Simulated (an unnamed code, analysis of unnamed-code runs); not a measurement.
# AlCl3 (C2/m): the host for defect calculations, part 2 of 3

Before any defect goes in: AlCl3 (C2/m) at rest, and how it screens a charge.

unnamed code; plane-wave PAW DFT, LDA; relaxation of the host's cell and atoms (the session's first sound run).

So far. Step 3 (Dielectric tensors of the host): The principal values of the electronic dielectric tensor are 3.03, 3.40 and 3.40. The principal values of the static dielectric tensor are 3.66, 6.45 and 6.46.

**4. Primitive cell on a dense mesh**

A dense mesh gives the host's converged energy, against which the supercell's sampling is tested.

This step: plane-wave PAW DFT, LDA; single point of the host's primitive cell on a dense mesh (unnamed code).

dense/input.yaml reads:

```yaml
crystal:
  lattice:
    - [2.9225408113, -5.0582243357, -0.0023193091]
    - [2.9225408113, 5.0582243357, -0.0023193091]
    - [-1.8856440126, 0.0, 5.6849348829]
  atoms:
    - { symbol: Al, position: [0.8334090913, 0.1665909087, 0.0] }
    - { symbol: Al, position: [0.1665909087, 0.8334090913, 0.0] }
    - { symbol: Cl, position: [0.780923039, 0.780923039, 0.7667537998] }
    - { symbol: Cl, position: [0.219076961, 0.219076961, 0.2332462002] }
    - { symbol: Cl, position: [0.5747811924, 0.9293473216, 0.2312123361] }
    - { symbol: Cl, position: [0.0706526784, 0.4252188076, 0.7687876639] }
    - { symbol: Cl, position: [0.4252188076, 0.0706526784, 0.7687876639] }
    - { symbol: Cl, position: [0.9293473216, 0.5747811924, 0.2312123361] }
basis:
  ecutwfc: 420
  xc_grid: 2
hamiltonian:
  xc: lda
kpoints:
  mp_grid: { grid: [6, 6, 5] }
scf:
  occupations: { method: fermi_dirac, width: 0.01 }
  max_iter: 80
```

The run is started by

```console
$ dft run input.yaml --threads 4 --pin off --max-ram 7536MiB --backend cpu --events-out ev --progress --plain --runs-dir out
```

Numbers of over 12 decimals in the logs are rounded to 6 here.

Output:

```text
[...]
Crystal: 8 atoms, lattice volume = 168.035 Å³
Basis set: ecut = 420 eV, 3285 PW (Γ), exchange–correlation on 80×80×90 points (8 copies of the dense FFT grid, shifted against one another)
Bands: 32, of which v1, the nominal top of the filled ones, is band 24 counted from 1 (23 counted from 0)
Symmetry: 4 space group operations
[...]
k-points: 55 of 180
[...]
SCF iter   1: F=—  HF=-7302.599812 eV  |F-HF|=—  |Δ(HF+E_count)|=         —  Δρ=6.34e-3  dr2=5.97e-2  ethr=1.77e-3  ⟨swp⟩=9.3  Hψ=10190  notcnv=0
[...]
SCF iter   7: F=-7302.580470 eV  HF=-7302.580470 eV  |F-HF|=2.49e-9  |Δ(HF+E_count)|=   4.52e-8  Δρ=1.68e-6  dr2=5.33e-9  ethr=3.50e-10  ⟨swp⟩=3.0  Hψ=3426  notcnv=0
SCF 1 converged in 7 iterations: F = -7302.580470 eV  dr2 = 5.33e-9
[...]
SCF converged after 7 iterations
Free energy (F): -7302.580470 eV
[...]
Internal energy: -7302.580470 eV  (E = F + TS)
E sigma→0 (E₀):  -7302.580470 eV
Fermi energy:    5.051753 eV
[...]
```

Run time: 1.8 s. Hardware: 4 threads of Intel Xeon Platinum 8488C (Sapphire Rapids), shared host; peak memory 0.6 GiB; 6.6 s of CPU time.

**5. Self-consistent run**

This step: plane-wave PAW DFT, LDA; single point of the defect-free supercell, a test of its k-points (unnamed code).

System of this step: AlCl3 (C2/m). The cell holds 64 atoms: 16 Al and 48 Cl. Cell: a = 11.684 Å, b = 11.684 Å, c = 11.979 Å, α = 99.1°, β = 99.1°, γ = 120.0°.

pristine.sampling/input.yaml reads:

```yaml
crystal:
  lattice:
    - [5.8450816226, -10.1164486714, -0.0046386181]
    - [5.8450816226, 10.1164486714, -0.0046386181]
    - [-3.7712880251, 0.0, 11.3698697657]
  atoms:
    - { symbol: Al, position: [0.4167045456, 0.0832954544, 0.0] }
    - { symbol: Al, position: [0.0832954544, 0.4167045456, 0.0] }
    - { symbol: Cl, position: [0.3904615195, 0.3904615195, 0.3833768999] }
    - { symbol: Cl, position: [0.1095384805, 0.1095384805, 0.1166231001] }
    - { symbol: Cl, position: [0.2873905962, 0.4646736608, 0.115606168] }
    - { symbol: Cl, position: [0.0353263392, 0.2126094038, 0.384393832] }
    - { symbol: Cl, position: [0.2126094038, 0.0353263392, 0.384393832] }
    - { symbol: Cl, position: [0.4646736608, 0.2873905962, 0.115606168] }
    - { symbol: Al, position: [0.4167045456, 0.0832954544, 0.5] }
    - { symbol: Al, position: [0.0832954544, 0.4167045456, 0.5] }
    - { symbol: Cl, position: [0.3904615195, 0.3904615195, 0.8833768999] }
    - { symbol: Cl, position: [0.1095384805, 0.1095384805, 0.6166231001] }
    - { symbol: Cl, position: [0.2873905962, 0.4646736608, 0.615606168] }
    - { symbol: Cl, position: [0.0353263392, 0.2126094038, 0.884393832] }
    - { symbol: Cl, position: [0.2126094038, 0.0353263392, 0.884393832] }
    - { symbol: Cl, position: [0.4646736608, 0.2873905962, 0.615606168] }
    - { symbol: Al, position: [0.4167045456, 0.5832954544, 0.0] }
    - { symbol: Al, position: [0.0832954544, 0.9167045456, 0.0] }
    - { symbol: Cl, position: [0.3904615195, 0.8904615195, 0.3833768999] }
    - { symbol: Cl, position: [0.1095384805, 0.6095384805, 0.1166231001] }
    - { symbol: Cl, position: [0.2873905962, 0.9646736608, 0.115606168] }
    - { symbol: Cl, position: [0.0353263392, 0.7126094038, 0.384393832] }
    - { symbol: Cl, position: [0.2126094038, 0.5353263392, 0.384393832] }
    - { symbol: Cl, position: [0.4646736608, 0.7873905962, 0.115606168] }
    - { symbol: Al, position: [0.4167045456, 0.5832954544, 0.5] }
    - { symbol: Al, position: [0.0832954544, 0.9167045456, 0.5] }
    - { symbol: Cl, position: [0.3904615195, 0.8904615195, 0.8833768999] }
    - { symbol: Cl, position: [0.1095384805, 0.6095384805, 0.6166231001] }
    - { symbol: Cl, position: [0.2873905962, 0.9646736608, 0.615606168] }
    - { symbol: Cl, position: [0.0353263392, 0.7126094038, 0.884393832] }
    - { symbol: Cl, position: [0.2126094038, 0.5353263392, 0.884393832] }
    - { symbol: Cl, position: [0.4646736608, 0.7873905962, 0.615606168] }
    - { symbol: Al, position: [0.9167045456, 0.0832954544, 0.0] }
    - { symbol: Al, position: [0.5832954544, 0.4167045456, 0.0] }
    - { symbol: Cl, position: [0.8904615195, 0.3904615195, 0.3833768999] }
    - { symbol: Cl, position: [0.6095384805, 0.1095384805, 0.1166231001] }
    - { symbol: Cl, position: [0.7873905962, 0.4646736608, 0.115606168] }
    - { symbol: Cl, position: [0.5353263392, 0.2126094038, 0.384393832] }
    - { symbol: Cl, position: [0.7126094038, 0.0353263392, 0.384393832] }
    - { symbol: Cl, position: [0.9646736608, 0.2873905962, 0.115606168] }
    - { symbol: Al, position: [0.9167045456, 0.0832954544, 0.5] }
    - { symbol: Al, position: [0.5832954544, 0.4167045456, 0.5] }
    - { symbol: Cl, position: [0.8904615195, 0.3904615195, 0.8833768999] }
    - { symbol: Cl, position: [0.6095384805, 0.1095384805, 0.6166231001] }
    - { symbol: Cl, position: [0.7873905962, 0.4646736608, 0.615606168] }
    - { symbol: Cl, position: [0.5353263392, 0.2126094038, 0.884393832] }
    - { symbol: Cl, position: [0.7126094038, 0.0353263392, 0.884393832] }
    - { symbol: Cl, position: [0.9646736608, 0.2873905962, 0.615606168] }
    - { symbol: Al, position: [0.9167045456, 0.5832954544, 0.0] }
    - { symbol: Al, position: [0.5832954544, 0.9167045456, 0.0] }
    - { symbol: Cl, position: [0.8904615195, 0.8904615195, 0.3833768999] }
    - { symbol: Cl, position: [0.6095384805, 0.6095384805, 0.1166231001] }
    - { symbol: Cl, position: [0.7873905962, 0.9646736608, 0.115606168] }
    - { symbol: Cl, position: [0.5353263392, 0.7126094038, 0.384393832] }
    - { symbol: Cl, position: [0.7126094038, 0.5353263392, 0.384393832] }
    - { symbol: Cl, position: [0.9646736608, 0.7873905962, 0.115606168] }
    - { symbol: Al, position: [0.9167045456, 0.5832954544, 0.5] }
    - { symbol: Al, position: [0.5832954544, 0.9167045456, 0.5] }
    - { symbol: Cl, position: [0.8904615195, 0.8904615195, 0.8833768999] }
    - { symbol: Cl, position: [0.6095384805, 0.6095384805, 0.6166231001] }
    - { symbol: Cl, position: [0.7873905962, 0.9646736608, 0.615606168] }
    - { symbol: Cl, position: [0.5353263392, 0.7126094038, 0.884393832] }
    - { symbol: Cl, position: [0.7126094038, 0.5353263392, 0.884393832] }
    - { symbol: Cl, position: [0.9646736608, 0.7873905962, 0.615606168] }
basis:
  ecutwfc: 420
  xc_grid: 2
hamiltonian:
  xc: lda
kpoints:
  mp_grid: { grid: [1, 1, 1] }
scf:
  occupations: { method: fermi_dirac, width: 0.01 }
  max_iter: 80
```

Output:

```text
[...]
Crystal: 64 atoms, lattice volume = 1344.280 Å³
Basis set: ecut = 420 eV, 26281 PW (Γ), exchange–correlation on 160×160×162 points (8 copies of the dense FFT grid, shifted against one another)
Bands: 256, of which v1, the nominal top of the filled ones, is band 192 counted from 1 (191 counted from 0)
Symmetry: 32 space group operations
[...]
k-points: 1
[...]
SCF iter   1: F=—  HF=-58420.475943 eV  |F-HF|=—  |Δ(HF+E_count)|=         —  Δρ=6.26e-3  dr2=4.63e-1  ethr=1.77e-3  ⟨swp⟩=8.0  Hψ=1286  notcnv=0  defer=21
[...]
SCF iter   6: F=-58420.327387 eV  HF=-58420.327387 eV  |F-HF|=2.16e-7  |Δ(HF+E_count)|=   1.19e-6  Δρ=5.58e-6  dr2=5.79e-7  ethr=2.60e-10  ⟨swp⟩=2.0  Hψ=619  notcnv=0
SCF 1 converged in 6 iterations: F = -58420.327387 eV  dr2 = 5.79e-7
[...]
SCF converged after 6 iterations
Free energy (F): -58420.327387 eV
[...]
Internal energy: -58420.327387 eV  (E = F + TS)
E sigma→0 (E₀):  -58420.327387 eV
Fermi energy:    5.031960 eV
[...]
```

It took 2.7 s on 4 threads; peak memory 1.2 GiB.

Numbers from this step:

```yaml
energy_over_dense_mesh: 0.004943 eV/atom
```

**6. Defect free supercell relaxed from its symmetric sites**

This cell, the one that will hold the defects, is built from the relaxed host. Its coarser k-points can move the atoms a little, so it is relaxed from the symmetric sites, as the reference for the test of stability.

This step: plane-wave PAW DFT, LDA; relaxation of the defect-free supercell from its symmetric sites (unnamed code).

pristine.symmetric/input.yaml, as its differences from pristine.sampling/input.yaml of step 5:

```diff
@@ -80 +80,12 @@
   max_iter: 80
+output:
+  forces: true
+relax:
+  f_tol: 0.01
+  max_steps: 60
+  escape_saddle: false
+checkpoint:
+  write: "../pristine.symmetric.run"
+  compress: false
+  write_wavefunctions: false
+  write_every: 100000
```

Output:

```text
[...]
Crystal: 64 atoms, lattice volume = 1344.280 Å³
Basis set: ecut = 420 eV, 26281 PW (Γ), exchange–correlation on 160×160×162 points (8 copies of the dense FFT grid, shifted against one another)
Bands: 256, of which v1, the nominal top of the filled ones, is band 192 counted from 1 (191 counted from 0)
Symmetry: 32 space group operations
[...]
k-points: 1
[...]
SCF iter   1: F=—  HF=-58420.475944 eV  |F-HF|=—  |Δ(HF+E_count)|=         —  Δρ=6.26e-3  dr2=4.63e-1  ethr=1.77e-3  ⟨swp⟩=8.0  Hψ=1286  notcnv=0  defer=21
[...]
SCF iter   6: F=-58420.327387 eV  HF=-58420.327387 eV  |F-HF|=2.20e-7  |Δ(HF+E_count)|=   1.15e-6  Δρ=5.59e-6  dr2=5.78e-7  ethr=6.51e-10  ⟨swp⟩=3.0  Hψ=845  notcnv=0
SCF 1 converged in 6 iterations: F = -58420.327387 eV  dr2 = 5.78e-7
[...]
relax step   1: F+E_penalty+E_count = -58420.32738714 eV  Δ(F+E_penalty+E_count) = +0.000e0 eV  max|allowed force component| = 1.283e-2 eV/Å  Δτ_max = 0.0000 Å  (6 SCF iters, dr2 threshold 2.50e-6 eV, accepted)
[...]
SCF iter   4: F=-58420.328005 eV  HF=-58420.328005 eV  |F-HF|=4.18e-9  |Δ(HF+E_count)|=   2.37e-7  Δρ=2.46e-6  dr2=8.16e-8  ethr=2.60e-11  ⟨swp⟩=2.0  Hψ=851  notcnv=0
SCF 2 converged in 4 iterations: F = -58420.328005 eV  dr2 = 8.16e-8
relax step   2: F+E_penalty+E_count = -58420.32800455 eV  Δ(F+E_penalty+E_count) = -6.174e-4 eV  max|allowed force component| = 5.185e-3 eV/Å  Δτ_max = 0.0028 Å  (4 SCF iters, accepted)
SCF converged after 4 iterations
Free energy (F): -58420.328005 eV
[...]
Internal energy: -58420.328005 eV  (E = F + TS)
E sigma→0 (E₀):  -58420.328005 eV
Fermi energy:    5.034113 eV
[...]
--- Forces (eV/Å), atoms counted from 1 ---
  atom   1  Al     0.00000000    -0.00221104    -0.00000000
  atom   2  Al     0.00000000     0.00221104     0.00000000
  atom   3  Cl     0.00288752     0.00000000     0.00518523
  atom   4  Cl    -0.00288752    -0.00000000    -0.00518523
  atom   5  Cl     0.00049478     0.00005838    -0.00357425
  atom   6  Cl    -0.00049478     0.00005838     0.00357425
  atom   7  Cl    -0.00049478    -0.00005838     0.00357425
  atom   8  Cl     0.00049478    -0.00005838    -0.00357425
  atom   9  Al    -0.00000000    -0.00221104    -0.00000000
  atom  10  Al     0.00000000     0.00221104     0.00000000
  atom  11  Cl     0.00288752     0.00000000     0.00518523
  atom  12  Cl    -0.00288752    -0.00000000    -0.00518523
  atom  13  Cl     0.00049478     0.00005838    -0.00357425
  atom  14  Cl    -0.00049478     0.00005838     0.00357425
  atom  15  Cl    -0.00049478    -0.00005838     0.00357425
  atom  16  Cl     0.00049478    -0.00005838    -0.00357425
  atom  17  Al    -0.00000000    -0.00221104    -0.00000000
  atom  18  Al     0.00000000     0.00221104     0.00000000
  atom  19  Cl     0.00288752     0.00000000     0.00518523
  atom  20  Cl    -0.00288752    -0.00000000    -0.00518523
  atom  21  Cl     0.00049478     0.00005838    -0.00357425
  atom  22  Cl    -0.00049478     0.00005838     0.00357425
  atom  23  Cl    -0.00049478    -0.00005838     0.00357425
  atom  24  Cl     0.00049478    -0.00005838    -0.00357425
  atom  25  Al    -0.00000000    -0.00221104    -0.00000000
  atom  26  Al     0.00000000     0.00221104     0.00000000
  atom  27  Cl     0.00288752     0.00000000     0.00518523
  atom  28  Cl    -0.00288752    -0.00000000    -0.00518523
  atom  29  Cl     0.00049478     0.00005838    -0.00357425
  atom  30  Cl    -0.00049478     0.00005838     0.00357425
  atom  31  Cl    -0.00049478    -0.00005838     0.00357425
  atom  32  Cl     0.00049478    -0.00005838    -0.00357425
  atom  33  Al    -0.00000000    -0.00221104    -0.00000000
  atom  34  Al     0.00000000     0.00221104     0.00000000
  atom  35  Cl     0.00288752     0.00000000     0.00518523
  atom  36  Cl    -0.00288752    -0.00000000    -0.00518523
  atom  37  Cl     0.00049478     0.00005838    -0.00357425
  atom  38  Cl    -0.00049478     0.00005838     0.00357425
  atom  39  Cl    -0.00049478    -0.00005838     0.00357425
  atom  40  Cl     0.00049478    -0.00005838    -0.00357425
[...]
atom  53  Cl     0.00049478     0.00005838    -0.00357425
  atom  54  Cl    -0.00049478     0.00005838     0.00357425
  atom  55  Cl    -0.00049478    -0.00005838     0.00357425
  atom  56  Cl     0.00049478    -0.00005838    -0.00357425
  atom  57  Al    -0.00000000    -0.00221104    -0.00000000
  atom  58  Al     0.00000000     0.00221104     0.00000000
  atom  59  Cl     0.00288752     0.00000000     0.00518523
  atom  60  Cl    -0.00288752    -0.00000000    -0.00518523
  atom  61  Cl     0.00049478     0.00005838    -0.00357425
  atom  62  Cl    -0.00049478     0.00005838     0.00357425
  atom  63  Cl    -0.00049478    -0.00005838     0.00357425
  atom  64  Cl     0.00049478    -0.00005838    -0.00357425
  max |Σ_I F_I| component: 6.94e-18 eV/Å
--- Relaxed structure (2 steps of the walk, 2 accepted, 0 SCFs on fresh bases) ---
  F+E_penalty+E_count = -58420.32800455 eV   max|allowed force component| = 5.185e-3 eV/Å
  atoms:
    - { symbol: Al, position: [0.416724, 0.083276, 0] }
    - { symbol: Al, position: [0.083276, 0.416724, 0] }
    - { symbol: Cl, position: [0.390657, 0.390657, 0.383293] }
    - { symbol: Cl, position: [0.109343, 0.109343, 0.116707] }
    - { symbol: Cl, position: [0.287377, 0.464847, 0.115612] }
    - { symbol: Cl, position: [0.035153, 0.212623, 0.384388] }
    - { symbol: Cl, position: [0.212623, 0.035153, 0.384388] }
    - { symbol: Cl, position: [0.464847, 0.287377, 0.115612] }
    - { symbol: Al, position: [0.416724, 0.083276, 0.5] }
    - { symbol: Al, position: [0.083276, 0.416724, 0.5] }
    - { symbol: Cl, position: [0.390657, 0.390657, 0.883293] }
    - { symbol: Cl, position: [0.109343, 0.109343, 0.616707] }
    - { symbol: Cl, position: [0.287377, 0.464847, 0.615612] }
    - { symbol: Cl, position: [0.035153, 0.212623, 0.884388] }
    - { symbol: Cl, position: [0.212623, 0.035153, 0.884388] }
    - { symbol: Cl, position: [0.464847, 0.287377, 0.615612] }
    - { symbol: Al, position: [0.416724, 0.583276, 0] }
    - { symbol: Al, position: [0.083276, 0.916724, 0] }
    - { symbol: Cl, position: [0.390657, 0.890657, 0.383293] }
    - { symbol: Cl, position: [0.109343, 0.609343, 0.116707] }
    - { symbol: Cl, position: [0.287377, 0.964847, 0.115612] }
    - { symbol: Cl, position: [0.035153, 0.712623, 0.384388] }
    - { symbol: Cl, position: [0.212623, 0.535153, 0.384388] }
    - { symbol: Cl, position: [0.464847, 0.787377, 0.115612] }
    - { symbol: Al, position: [0.416724, 0.583276, 0.500000] }
    - { symbol: Al, position: [0.083276, 0.916724, 0.500000] }
    - { symbol: Cl, position: [0.390657, 0.890657, 0.883293] }
    - { symbol: Cl, position: [0.109343, 0.609343, 0.616707] }
    - { symbol: Cl, position: [0.287377, 0.964847, 0.615612] }
    - { symbol: Cl, position: [0.035153, 0.712623, 0.884388] }
    - { symbol: Cl, position: [0.212623, 0.535153, 0.884388] }
    - { symbol: Cl, position: [0.464847, 0.787377, 0.615612] }
    - { symbol: Al, position: [0.916724, 0.083276, 0] }
    - { symbol: Al, position: [0.583276, 0.416724, 0] }
    - { symbol: Cl, position: [0.890657, 0.390657, 0.383293] }
    - { symbol: Cl, position: [0.609343, 0.109343, 0.116707] }
    - { symbol: Cl, position: [0.787377, 0.464847, 0.115612] }
    - { symbol: Cl, position: [0.535153, 0.212623, 0.384388] }
    - { symbol: Cl, position: [0.712623, 0.035153, 0.384388] }
    - { symbol: Cl, position: [0.964847, 0.287377, 0.115612] }
    - { symbol: Al, position: [0.916724, 0.083276, 0.500000] }
    - { symbol: Al, position: [0.583276, 0.416724, 0.500000] }
    - { symbol: Cl, position: [0.890657, 0.390657, 0.883293] }
    - { symbol: Cl, position: [0.609343, 0.109343, 0.616707] }
    - { symbol: Cl, position: [0.787377, 0.464847, 0.615612] }
    - { symbol: Cl, position: [0.535153, 0.212623, 0.884388] }
    - { symbol: Cl, position: [0.712623, 0.035153, 0.884388] }
    - { symbol: Cl, position: [0.964847, 0.287377, 0.615612] }
    - { symbol: Al, position: [0.916724, 0.583276, 1.0842021724855044e-19] }
    - { symbol: Al, position: [0.583276, 0.916724, 1.0842021724855044e-19] }
    - { symbol: Cl, position: [0.890657, 0.890657, 0.383293] }
    - { symbol: Cl, position: [0.609343, 0.609343, 0.116707] }
    - { symbol: Cl, position: [0.787377, 0.964847, 0.115612] }
    - { symbol: Cl, position: [0.535153, 0.712623, 0.384388] }
    - { symbol: Cl, position: [0.712623, 0.535153, 0.384388] }
    - { symbol: Cl, position: [0.964847, 0.787377, 0.115612] }
    - { symbol: Al, position: [0.916724, 0.583276, 0.500000] }
    - { symbol: Al, position: [0.583276, 0.916724, 0.500000] }
    - { symbol: Cl, position: [0.890657, 0.890657, 0.883293] }
    - { symbol: Cl, position: [0.609343, 0.609343, 0.616707] }
    - { symbol: Cl, position: [0.787377, 0.964847, 0.615612] }
    - { symbol: Cl, position: [0.535153, 0.712623, 0.884388] }
    - { symbol: Cl, position: [0.712623, 0.535153, 0.884388] }
    - { symbol: Cl, position: [0.964847, 0.787377, 0.615612] }
```

Wall time 5.1 s (4 threads); peak memory 1.2 GiB.

No atom moved by 0.005 Å in the relaxation.

[end of part 2 of 3]

[Logs are printed without paths, hosts, clocks, repeated set-up lines and the standing remarks that a program may print on its own settings, such as how far it seeks lower states.]

[Hosts, paths, dates, database ids (printed as entryN), source tags and the programs' standing remarks are cut or masked in the printed files.]

[Runs of the host that timed out are not shown.]

[For some hosts the program warned that the k-mesh of the response run may be too coarse for force constants and the static dielectric constant; such warnings are not always shown.]
